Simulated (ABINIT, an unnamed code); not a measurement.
Two runs on TePb (Fm-3m).

Symmetry: Fm-3m, No. 225, cubic system. Conventional cell: a = 6.462 Å, b = 6.462 Å, c = 6.462 Å, α = 90.00°, β = 90.00°, γ = 90.00°. Te has 6 Pb at 3.23 Å nearest. Nearest to Pb lie 6 Te at 3.23 Å. Farther neighbours and most contacts between anions are not listed.

```xyz
2
Lattice="0.0000 3.2310 3.2310 3.2310 0.0000 3.2310 3.2310 3.2310 0.0000" Properties=species:S:1:pos:R:3 pbc="T T T"
Te    3.2310    3.2310    3.2310
Pb    0.0000    0.0000    0.0000
```

The cell and positions come from the Crystallography Open Database and are kept as given unless a step says otherwise. Spin-orbit coupling is left out unless a run names it.

The first (ABINIT, G0W0 on PBE, norm-conserving files, 4×4×4 mesh, 268 bands, screening to 247.6 eV, Godby-Needs plasmon pole) moved the gap on the mesh from 0.74 eV to 0.93 eV.

Question: What gap does the second give (ABINIT, G0W0 on PBE, norm-conserving files, 4×4×4 mesh, 268 bands, screening to 247.6 eV, Engel-Farid plasmon pole)?

0.98 eV, that is +0.06 eV from the first. These two treatments agree here; that need not hold for other pole counts or grids.

In the G0W0 run levels were corrected at 2 k points alone, so a gap called «on the mesh» is the least over those, and an edge elsewhere would be missed.

The 4×4×4 mesh is coarse for this cell, which bears on the long-range parts of exchange and screening.

Wall times in the study that this comes from, which may hold more runs than are used here (ABINIT, PBE, TePb, 2 atoms, cutoff 39 Ha), all on 4 MPI ranks of Arm Neoverse V1, shared host:

| run | k-mesh | bands | screening cutoff | frequencies | runs | wall time |
| --- | --- | --- | --- | --- | --- | --- |
| SCF | 6×6×6 | – | – | – | 1 | 31 s |
| states at fixed density | 4×4×4 | 687 | – | – | 1 | 13 min |
| screening | 4×4×4 | 268 | 9.1 Ha | plasmon pole | 1 | 8.4 min |
| G0W0 self-energy | 4×4×4 | 268 | 9.1 Ha | plasmon pole | 2 | 56 s to 2.5 min each |

Each time is that of one step. Some steps read the files of earlier runs, which need not all be listed here.

[Paths, hosts, dates, memory and timing lines, banners, echoed tables and standing remarks are left out of the program output.]

[Logs are printed without paths, hosts, clocks, repeated set-up lines and the standing remarks that a program may print on its own settings, such as how far it seeks lower states.]

[Runs of the session that timed out or met a known fault of the program may be left out.]

[Hosts, paths, dates, database ids (printed as entryN), source tags and the programs' standing remarks are cut or masked in the printed files.]

[G0W0 gaps are taken among the corrected bands and points alone; a level outside them can change the order at an edge.]

[Where the unnamed code stands beside ABINIT at settings called matched, ABINIT's density can come from a denser mesh and the files from another edition; pairs whose starting gaps differed by over 0.03 eV were left out, so agreement reads better than it is.]
